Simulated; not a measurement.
# Monolayer P in a field along the normal: induced dipole (PBEsol)

A gate puts a field across monolayer P. How large is the induced dipole, and what happens to the gap?

All values are computed: unnamed code, PBEsol, plane waves, no spin–orbit coupling; sawtooth field with a dipole correction, atoms held at their zero-field places, cell area 14.52 Å². The field is the one in the vacuum. Energy changes count from the zero-field run.

| field (V/Å) | dipole (e·Å) | energy change (meV) | gap on the path (eV) |
| --- | --- | --- | --- |
| 0.05 | 0.018 | -0.5 | 0.70 |
| 0.1 | 0.037 | -1.8 | 0.70 |
| 0.2 | ? | ? | ? |
| 0.3 | 0.111 | -16.6 | 0.69 |
| 0.4 | 0.147 | -29.5 | 0.69 |

**Fit.** A least-squares line through the shown values, as rounded, is dipole = 0.000 + 0.369 × field (V/Å); it misses them by 0.001 e·Å at most. The fit misses the rows by 0.000 e·Å on average, and their plain mean by 0.051 e·Å, so the fit does better. The slope is the electronic polarisability of the cell, α = 0.369 e·Å²/V. It also sets the energy, −αF²/2 for a sheet without a dipole of its own: -29.5 meV at 0.4 V/Å. From the weakest to the strongest field the gap on the path changes by -0.01 eV.

**The withheld row.** The prediction is 0.000 + 0.369 × (0.2) = 0.074 e·Å. The run gave dipole 0.074 e·Å, energy change -7.4 meV, gap on the path 0.69 eV. The miss in dipole is +0.000 e·Å, within the scatter of the fitted rows. The mean of the shown rows would have missed by -0.004 e·Å.

Ions don't move, so the lattice part of the screening is missing; semilocal functionals overestimate polarisabilities somewhat.

Wall times in the study that this comes from, which may hold more runs than are used here (P, 4 atoms, cutoff 420 eV), all on 4 threads of Arm Neoverse V2, shared host:

| run | level | k-mesh | runs | wall time |
| --- | --- | --- | --- | --- |
| relaxation of atoms | PBEsol+D3(BJ) | 6×6×1 | 1 | 2.7 s |
| SCF, states at listed k-points and DOS | PBEsol | 6×8×1 | 1 | 3.8 s |
| SCF and bands | PBEsol | 6×8×1 | 5 | 6 to 6.3 s each |
